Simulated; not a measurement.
**V_O (+2) in a 80-atom cell of Al2O3 (R-3c)**

One charge state (+2) of a vacancy in Al2O3 (R-3c), run in a cell of 80 host atoms with 1 O taken out.

Main program and level: unnamed code; plane-wave PAW DFT, PBEsol; relaxation and single points of a defect supercell at fixed charge in a uniform background.

### 1. Starting point

The cell holds 79 atoms: 32 Al and 47 O. Its edges and angles: a = 10.278 Å, b = 10.278 Å, c = 10.278 Å, α = 55.3°, β = 55.3°, γ = 55.3°. It derives from Al2O3 (space group R-3c). Nearest the centre at fractional (0.625, 0.278, 0.472): Al2 at 1.86 Å, Al41 at 1.86 Å, Al52 at 1.97 Å, Al53 at 1.97 Å, O16 at 2.53 Å, O79 at 2.53 Å, O18 at 2.62 Å, O57 at 2.62 Å. The cell carries charge +2.

As a file:

```xyz
79
Lattice="4.7733 2.7559 8.6752 -4.7733 2.7559 8.6752 0.0000 -5.5117 8.6752" Properties=species:S:1:pos:R:3 pbc="T T T"
Al    0.0000    0.0000    8.4317
Al    0.0000    0.0000   11.0876
Al    0.0000    0.0000    1.9253
Al    0.0000    0.0000    4.5811
O     0.9268   -1.3779    5.4220
O     1.6567    0.1137    7.5908
O    -1.6567   -0.1137    5.4220
O     0.7299    1.4916    5.4220
O    -0.7299   -1.4916    7.5908
O    -0.9268    1.3779    7.5908
Al    0.0000   -2.7559   12.7694
Al    0.0000   -2.7559   15.4252
Al    0.0000   -2.7559    6.2629
Al    0.0000   -2.7559    8.9188
O     0.9268   -4.1338    9.7597
O     1.6567   -2.6422   11.9285
O    -1.6567   -2.8696    9.7597
O     0.7299   -1.2642    9.7597
O    -0.7299   -4.2475   11.9285
O    -0.9268   -1.3779   11.9285
Al   -2.3867    1.3779   12.7694
Al   -2.3867    1.3779   15.4252
Al   -2.3867    1.3779    6.2629
Al   -2.3867    1.3779    8.9188
O    -1.4598    0.0000    9.7597
O    -0.7299    1.4916   11.9285
O    -4.0434    1.2642    9.7597
O    -1.6567    2.8696    9.7597
O    -3.1166   -0.1137   11.9285
O    -3.3135    2.7559   11.9285
Al   -2.3867   -1.3779   17.1070
Al   -2.3867   -1.3779   19.7628
Al   -2.3867   -1.3779   10.6005
Al   -2.3867   -1.3779   13.2564
O    -1.4598   -2.7559   14.0973
O    -0.7299   -1.2642   16.2661
O    -4.0434   -1.4916   14.0973
O    -1.6567    0.1137   14.0973
O    -3.1166   -2.8696   16.2661
O    -3.3135    0.0000   16.2661
Al    2.3867    1.3779   12.7694
Al    2.3867    1.3779   15.4252
Al    2.3867    1.3779    6.2629
Al    2.3867    1.3779    8.9188
O     3.3135    0.0000    9.7597
O     4.0434    1.4916   11.9285
O     0.7299    1.2642    9.7597
O     3.1166    2.8696    9.7597
O     1.4598    2.7559   11.9285
Al    2.3867   -1.3779   17.1070
Al    2.3867   -1.3779   19.7628
Al    2.3867   -1.3779   10.6005
Al    2.3867   -1.3779   13.2564
O     3.3135   -2.7559   14.0973
O     4.0434   -1.2642   16.2661
O     0.7299   -1.4916   14.0973
O     3.1166    0.1137   14.0973
O     1.6567   -2.8696   16.2661
O     1.4598    0.0000   16.2661
Al    0.0000    2.7559   17.1070
Al    0.0000    2.7559   19.7628
Al    0.0000    2.7559   10.6005
Al    0.0000    2.7559   13.2564
O     0.9268    1.3779   14.0973
O     1.6567    2.8696   16.2661
O    -1.6567    2.6422   14.0973
O     0.7299    4.2475   14.0973
O    -0.7299    1.2642   16.2661
O    -0.9268    4.1338   16.2661
Al    0.0000    0.0000   21.4446
Al    0.0000    0.0000   24.1004
Al    0.0000    0.0000   14.9382
Al    0.0000    0.0000   17.5940
O     0.9268   -1.3779   18.4349
O     1.6567    0.1137   20.6037
O    -1.6567   -0.1137   18.4349
O     0.7299    1.4916   18.4349
O    -0.7299   -1.4916   20.6037
O    -0.9268    1.3779   20.6037
```

The host's dielectric constants go in as inputs: (3.29, 3.29, 3.26) for the electrons alone, (9.66, 9.66, 11.75) with the ions, from a response run on this crystal (DFPT, PBEsol) at that run's own cell.

The cell's shortest repeat is 9.5 Å.

### 2. Relaxation, PBEsol

Random displacements of about 0.05 Å break the site symmetry at the start, so that the relaxation can reach a distorted minimum if there is one. Forces are taken at one point at (¼, ¼, ¼). The cell holds 2 electrons fewer than the neutral one, with a uniform background that keeps it neutral on the whole.

qp2.relax/input.yaml reads:

```yaml
crystal:
  lattice:
    - [2.38665266, 1.37793456, 4.33762254]
    - [-2.38665266, 1.37793456, 4.33762254]
    - [0.0, -2.75586912, 4.33762254]
  atoms:
    - { symbol: Al, position: [0.6479532, 0.6479532, 0.6479532] }
    - { symbol: Al, position: [0.8520468, 0.8520468, 0.8520468] }
    - { symbol: Al, position: [0.1479532, 0.1479532, 0.1479532] }
    - { symbol: Al, position: [0.3520468, 0.3520468, 0.3520468] }
    - { symbol: O, position: [0.44416831, 0.05583169, 0.75] }
    - { symbol: O, position: [0.94416831, 0.25, 0.55583169] }
    - { symbol: O, position: [0.05583169, 0.75, 0.44416831] }
    - { symbol: O, position: [0.75, 0.44416831, 0.05583169] }
    - { symbol: O, position: [0.25, 0.55583169, 0.94416831] }
    - { symbol: O, position: [0.55583169, 0.94416831, 0.25] }
  supercell: [2, 2, 2]
  defects: [{ vacancy: 48 }]
total_charge: 2
basis:
  ecutwfc: 420
  xc_grid: 2
hamiltonian:
  xc: pbesol
  pseudopotentials: { kind: paw, paw: { folder: soft_1 }, xc_functional: pbe }
kpoints:
  mp_grid: { grid: [1, 1, 1], shift: [0.25, 0.25, 0.25] }
scf:
  occupations: { method: fixed }
  max_iter: 100
output:
  forces: true
  charged_corrections: { epsilon: [3.29, 3.29, 3.26], static_epsilon: [9.66, 9.66, 11.75] }
relax:
  f_tol: 0.02
  max_steps: 80
  random_displacement: { amplitude: 0.05, seed: 6128 }
checkpoint:
  write: "../qp2.relax.run"
  compress: false
  write_wavefunctions: true
  write_every: 100000
```

Launch:

```console
> dft run input.yaml --threads 4 --pin off --max-ram 7536MiB --backend cpu --events-out ev --progress --plain --runs-dir out
```

Numbers of over 12 decimals in the logs are rounded to 6 here.

Output:

```text
[... repeated set-up lines and file paths are left out, and long positions are rounded to six places ...]
Engine: dft, aarch64-unknown-linux-gnu
Pseudopotentials: kind: paw
Pseudopotential: Al, paw, valence charge 3, recommended cutoff 420 eV (normal), soft_1/Al.paw
Pseudopotential: O, paw, valence charge 6, recommended cutoff 420 eV (normal), soft_1/O.paw
Functional definition: PBEsol
  exchange = pbesol_x
  correlation = pbesol_c
Crystal: 79 atoms, lattice volume = 684.717 Å³
Basis set: ecut = 420 eV, 13355 PW (Γ), exchange–correlation on 144×144×144 points (8 copies of the dense FFT grid, shifted against one another)
Bands: 267, of which v1, the nominal top of the filled ones, is band 188 counted from 1 (187 counted from 0)
Symmetry: 1 space group operations
k-points: 1
Non-local potential: Al, projectors of the file, l = 0: 2, l = 1: 2, l = 2: 1
Non-local potential: O, projectors of the file, l = 0: 2, l = 1: 2, l = 2: 1
PAW form: soft (Blöchl's): semilocal exchange-correlation on the pseudo side does not see the compensation charge
PAW frozen core: Al, regenerated for the run's functional, and the local potential with it (the file was generated under x = pbe(κ = 0.804, μ = 0.219515), c = pbe(β = 0.066725))
PAW frozen core: O, regenerated for the run's functional, and the local potential with it (the file was generated under x = pbe(κ = 0.804, μ = 0.219515), c = pbe(β = 0.066725))
PAW one-centre angular grid: Al, 110 points (default); XC on 64 Gauss nodes
PAW one-centre angular grid: O, 110 points (default); XC on 64 Gauss nodes
Initial density: superposition of atomic densities (chi_scale 0.1, normalization cell, long waves kept (reshape's long-wave potential 0.20 eV rms))
Initial wavefunctions: pseudopotential atomic-orbital guess
Functional: x = pbesol(κ = 0.804, μ = 0.123457), c = pbesol(β = 0.046)
SCF iter   1: F=—  HF=-43314.671690 eV  |F-HF|=—  |Δ(HF+E_count)|=         —  Δρ=1.29e-1  dr2=1.13e2  ethr=3.10e-3  ⟨swp⟩=5.0  Hψ=801  notcnv=0  defer=77
preconditioner: auto → Resta (q_TF=auto, 2.469 Å⁻¹)  ε∞=3.3  [insulator: Δε(μ)=3.563 eV  Ē_g=18.213 eV  n_scr=174 (ndim 8)  ℏωp=27.5 eV  f_vac=0.000  ε∞_Penn≈3.3]
SCF iter   2: F=—  HF=-43283.672493 eV  |F-HF|=—  |Δ(HF+E_count)|=    3.10e1  Δρ=4.33e-2  dr2=6.77e0  ethr=3.10e-3  ⟨swp⟩=3.0  Hψ=471  notcnv=0  defer=76
SCF iter   3: F=—  HF=-43282.138629 eV  |F-HF|=—  |Δ(HF+E_count)|=    1.53e0  Δρ=2.18e-2  dr2=1.79e0  ethr=1.80e-3  ⟨swp⟩=2.0  Hψ=195  notcnv=0  defer=77
SCF iter   4: F=—  HF=-43281.800603 eV  |F-HF|=—  |Δ(HF+E_count)|=   3.38e-1  Δρ=2.33e-3  dr2=3.11e-2  ethr=4.75e-4  ⟨swp⟩=3.0  Hψ=333  notcnv=0  defer=77
SCF iter   5: F=—  HF=-43281.802748 eV  |F-HF|=—  |Δ(HF+E_count)|=   2.14e-3  Δρ=1.45e-3  dr2=1.10e-2  ethr=8.26e-6  ⟨swp⟩=3.0  Hψ=453  notcnv=0  defer=77
SCF iter   6: F=—  HF=-43281.801516 eV  |F-HF|=—  |Δ(HF+E_count)|=   1.23e-3  Δρ=3.99e-4  dr2=1.03e-3  ethr=2.93e-6  ⟨swp⟩=2.0  Hψ=383  notcnv=0  defer=77
SCF iter   7: F=—  HF=-43281.802103 eV  |F-HF|=—  |Δ(HF+E_count)|=   5.87e-4  Δρ=2.21e-4  dr2=3.39e-4  ethr=2.73e-7  ⟨swp⟩=2.0  Hψ=382  notcnv=0  defer=77
SCF iter   8: F=—  HF=-43281.802086 eV  |F-HF|=—  |Δ(HF+E_count)|=   1.65e-5  Δρ=6.10e-5  dr2=2.99e-5  ethr=9.01e-8  ⟨swp⟩=2.0  Hψ=361  notcnv=0  defer=77
SCF iter   9: F=-43281.802087 eV  HF=-43281.802089 eV  |F-HF|=2.30e-6  |Δ(HF+E_count)|=   2.78e-6  Δρ=2.42e-5  dr2=4.23e-6  ethr=2.66e-9  ⟨swp⟩=4.0  Hψ=784  notcnv=0
SCF 1 converged in 9 iterations: F = -43281.802087 eV  dr2 = 4.23e-6
  greatest PAW one-centre occupation: 0.860 electrons in one spin orbital (limit 2), on the O atom at site 78 (counted from 0), in its partial waves of l = 0
relax step   1: F+E_penalty+E_count = -43281.80208672 eV  Δ(F+E_penalty+E_count) = +0.000e0 eV  max|allowed force component| = 3.426e0 eV/Å  Δτ_max = 0.0000 Å  (9 SCF iters, dr2 threshold 1.00e-5 eV, accepted)
[... the SCF cycles and remarks between the steps are left out from here to the last step ...]
relax step   2: F+E_penalty+E_count = -43285.05261267 eV  Δ(F+E_penalty+E_count) = -3.251e0 eV  max|allowed force component| = 1.864e0 eV/Å  Δτ_max = 0.1656 Å  (6 SCF iters, dr2 threshold 1.00e-4 eV, accepted)
relax step   3: F+E_penalty+E_count = -43286.24348511 eV  Δ(F+E_penalty+E_count) = -1.191e0 eV  max|allowed force component| = 7.690e-1 eV/Å  Δτ_max = 0.1944 Å  (6 SCF iters, dr2 threshold 1.00e-4 eV, accepted)
relax step   4: F+E_penalty+E_count = -43286.39107658 eV  Δ(F+E_penalty+E_count) = -1.476e-1 eV  max|allowed force component| = 5.075e-2 eV/Å  Δτ_max = 0.0529 Å  (5 SCF iters, dr2 threshold 1.00e-4 eV, accepted)
relax step   5: F+E_penalty+E_count = -43286.39108031 eV  Δ(F+E_penalty+E_count) = -3.728e-6 eV  max|allowed force component| = 5.092e-2 eV/Å  Δτ_max = 0.0000 Å  (4 SCF iters, accepted)
SCF iter   1: F=—  HF=-43286.392038 eV  |F-HF|=—  |Δ(HF+E_count)|=         —  Δρ=3.06e-4  dr2=7.09e-4  ethr=1.81e-6  ⟨swp⟩=4.0  Hψ=522  notcnv=0  defer=77
SCF iter   2: F=—  HF=-43286.391861 eV  |F-HF|=—  |Δ(HF+E_count)|=   1.77e-4  Δρ=1.57e-4  dr2=1.97e-4  ethr=1.89e-7  ⟨swp⟩=1.0  Hψ=275  notcnv=0  defer=77
SCF iter   3: F=—  HF=-43286.391799 eV  |F-HF|=—  |Δ(HF+E_count)|=   6.27e-5  Δρ=5.75e-5  dr2=1.66e-5  ethr=5.24e-8  ⟨swp⟩=2.0  Hψ=334  notcnv=0  defer=74
SCF iter   4: F=—  HF=-43286.392256 eV  |F-HF|=—  |Δ(HF+E_count)|=   4.57e-4  Δρ=1.58e-5  dr2=1.59e-6  ethr=4.42e-9  ⟨swp⟩=2.0  Hψ=379  notcnv=0  defer=74
SCF iter   5: F=—  HF=-43286.392255 eV  |F-HF|=—  |Δ(HF+E_count)|=   2.65e-7  Δρ=4.07e-6  dr2=1.02e-7  ethr=4.22e-10  ⟨swp⟩=2.0  Hψ=310  notcnv=0  defer=74
SCF iter   6: F=-43286.392255 eV  HF=-43286.392255 eV  |F-HF|=1.19e-8  |Δ(HF+E_count)|=   1.00e-8  Δρ=2.10e-6  dr2=2.14e-8  ethr=2.66e-11  ⟨swp⟩=4.0  Hψ=679  notcnv=0
SCF 6 converged in 6 iterations: F = -43286.392255 eV  dr2 = 2.14e-8
relax step   6: F+E_penalty+E_count = -43286.39225522 eV  Δ(F+E_penalty+E_count) = -1.175e-3 eV  max|allowed force component| = 5.904e-3 eV/Å  Δτ_max = 0.0039 Å  (6 SCF iters, accepted)
NSCF: frozen V_eff on 1 k-points
the band table was solved once a step of the walk had ended and its energy, with any forces and stress, was formed, with the checks that follow a solve (1391 applications of the Hamiltonian). They found nothing against the state; [...]
SCF converged after 6 iterations
Free energy (F): -43286.392255 eV
Harris-Foulkes:  -43286.392255 eV  (|F-HF|=1.19e-8)
Internal energy: -43286.392255 eV  (E = F + TS)
E sigma→0 (E₀):  -43286.392255 eV
Fermi energy:    7.344081 eV
--- Per-component energies (eV) ---
  E_band       = 398.612067
  E_kinetic    = 8888.107296
  E_local      = -15837.662459  (includes V_loc(G=0)·N_el)
  E_nonlocal   = 2770.035091
  E_hartree    = 6025.806852
  E_xc         = -4587.785282
  E_vxc        = -5295.587463  (∫ρ·V_xc dr)
  E_paw        = -22018.192663  (= ΣΔE_a)
  E_vpaw       = -2177.932564  (= ΣTr[D̂ρ^β])
  E_aug_tail   = 0.037157  (compensation charges beyond the density's cutoff)
  E_ewald      = -18529.009231
  E_core_change = 2.270982  (= ΣΔE_core)
  E_smearing   = -0.000000  (= −TS)
  E_closure    = 0.000000  (closes the sum)
  E_deformation_potential = 36.828726  (in the stress; not in F)
  Σ components = -43286.392255   (vs F -43286.392255, Δ=0.00e0)
--- Forces (eV/Å), atoms counted from 1 ---
  atom   1  Al     0.00066278    -0.00132864     0.00363294
  atom   2  Al     0.00023468     0.00021443     0.00305588
  [... 13 atoms left out ...]
  atom  16  O     -0.00141843    -0.00157485     0.00050705
  [... 1 atom left out ...]
  atom  18  O      0.00022867    -0.00043389    -0.00041921
  [... 22 atoms left out ...]
  atom  41  Al    -0.00191806    -0.00335542    -0.00590421
  [... 3 atoms left out ...]
  atom  45  O      0.00252909    -0.00001873    -0.00221794
  [... 6 atoms left out ...]
  atom  52  Al     0.00105820     0.00207644     0.00388516
  atom  53  Al    -0.00359059     0.00503893    -0.00283563
  [... 3 atoms left out ...]
  atom  57  O      0.00167367     0.00189269     0.00342707
  [... 6 atoms left out ...]
  atom  64  O     -0.00031548     0.00162422     0.00405320
  [... 14 atoms left out ...]
  atom  79  O      0.00324143     0.00109353    -0.00031397
  max |Σ_I F_I| component: 3.50e-5 eV/Å
--- Charged-cell corrections in eV (Makov–Payne, q = +2.000 e, ε = [9.660, 9.660, 11.750]) ---
  F (periodic)     = -43286.392255  (uncorrected; the corrections below are reported, never added to it)
  E_corr1          = +0.915199  (monopole, q²α_M/2ε̄L, of the cell on which ε is isotropic)
  F Makov-Payne    = -43285.477056  (F + E_corr1; no measured alignment; for a localised charge, not one spread in a band: unchecked)
  no potential alignment in this run, which stands beside a crystal: run the host's input off dft write-host-input, and read the two finished runs by dft place-levels (neither reads a slab, a wire or a sheet, whose cell leaves a vacuum)
--- Band table (eV) ---
  k-point 0: bands = ["-11.6218", "-11.1224", "-10.7700", "-10.7023", [... 259 left out ...] "20.2299", "20.3083", "20.3400", "20.3804"]
--- Relaxed structure (6 steps of the walk, 6 accepted, 0 SCFs on fresh bases) ---
  F+E_penalty+E_count = -43286.39225522 eV   max|allowed force component| = 5.904e-3 eV/Å
  atoms:
    - { symbol: Al, position: [0.321036, 0.321364, 0.321350] }
    - { symbol: Al, position: [0.395220, 0.446425, 0.418510] }
    [... 13 atoms left out ...]
    - { symbol: O, position: [0.478132, 0.129861, 0.764810] }
    [... 1 atom left out ...]
    - { symbol: O, position: [0.378562, 0.225449, 0.526964] }
    [... 22 atoms left out ...]
    - { symbol: Al, position: [0.853739, 0.331571, 0.303630] }
    [... 3 atoms left out ...]
    - { symbol: O, position: [0.716666, 0.037600, 0.378387] }
    [... 6 atoms left out ...]
    - { symbol: Al, position: [0.566589, 0.055581, 0.584935] }
    - { symbol: Al, position: [0.682314, 0.165108, 0.694525] }
    [... 3 atoms left out ...]
    - { symbol: O, position: [0.870334, 0.223089, 0.524636] }
    [... 6 atoms left out ...]
    - { symbol: O, position: [0.722620, 0.521190, 0.374275] }
    [... 14 atoms left out ...]
    - { symbol: O, position: [0.770762, 0.985257, 0.620229] }
```

Run time: 49 s. Hardware: 4 threads of Arm Neoverse V1, shared host; peak memory 1.2 GiB; 3 min of CPU time.

Relaxation path:

```tsv
step	energy less that of the first step (eV)	largest force component (eV/Å)
1	0.0000	3.4262
2	-3.2505	1.8638
3	-4.4414	0.7690
4	-4.5890	0.0508
5	-4.5890	0.0509
6	-4.5902	0.0059
```

The atoms that moved most (Å, from the sites as typed, ahead of the random displacement, the mean shift of all atoms taken out):

```tsv
atom	dx	dy	dz	length
Al41	0.107	0.219	0.152	0.287
Al2	-0.243	0.016	-0.151	0.287
Al53	0.084	-0.111	0.124	0.187
Al52	0.054	-0.128	-0.125	0.186
O7	0.073	0.049	0.068	0.111
O25	-0.079	-0.039	-0.068	0.111
O79	-0.096	0.047	0.015	0.107
O16	0.007	0.106	-0.015	0.107
```

The largest force component ends at 0.0059 eV/Å, within the tolerance of 0.02 eV/Å. The energy fell by 4.59 eV, counted from the randomly displaced start.

Neighbours of the ideal centre at the end:

```tsv
atom	distance (Å)
Al41	2.142
Al2	2.150
Al53	2.158
Al52	2.164
O79	2.423
O16	2.426
O57	2.560
O18	2.570
```

(Continued in part 2 of 2.)

[Logs are printed without paths, hosts, clocks, repeated set-up lines and the standing remarks that a program may print on its own settings, such as how far it seeks lower states.]

[Hosts, paths, dates, database ids (printed as entryN), source tags and the programs' standing remarks are cut or masked in the printed files.]

[A defect's name tells the site on which it was built; relaxed atoms can leave that site.]

[For some hosts the program warned that the k-mesh of the response run may be too coarse for force constants and the static dielectric constant; such warnings are not shown here.]
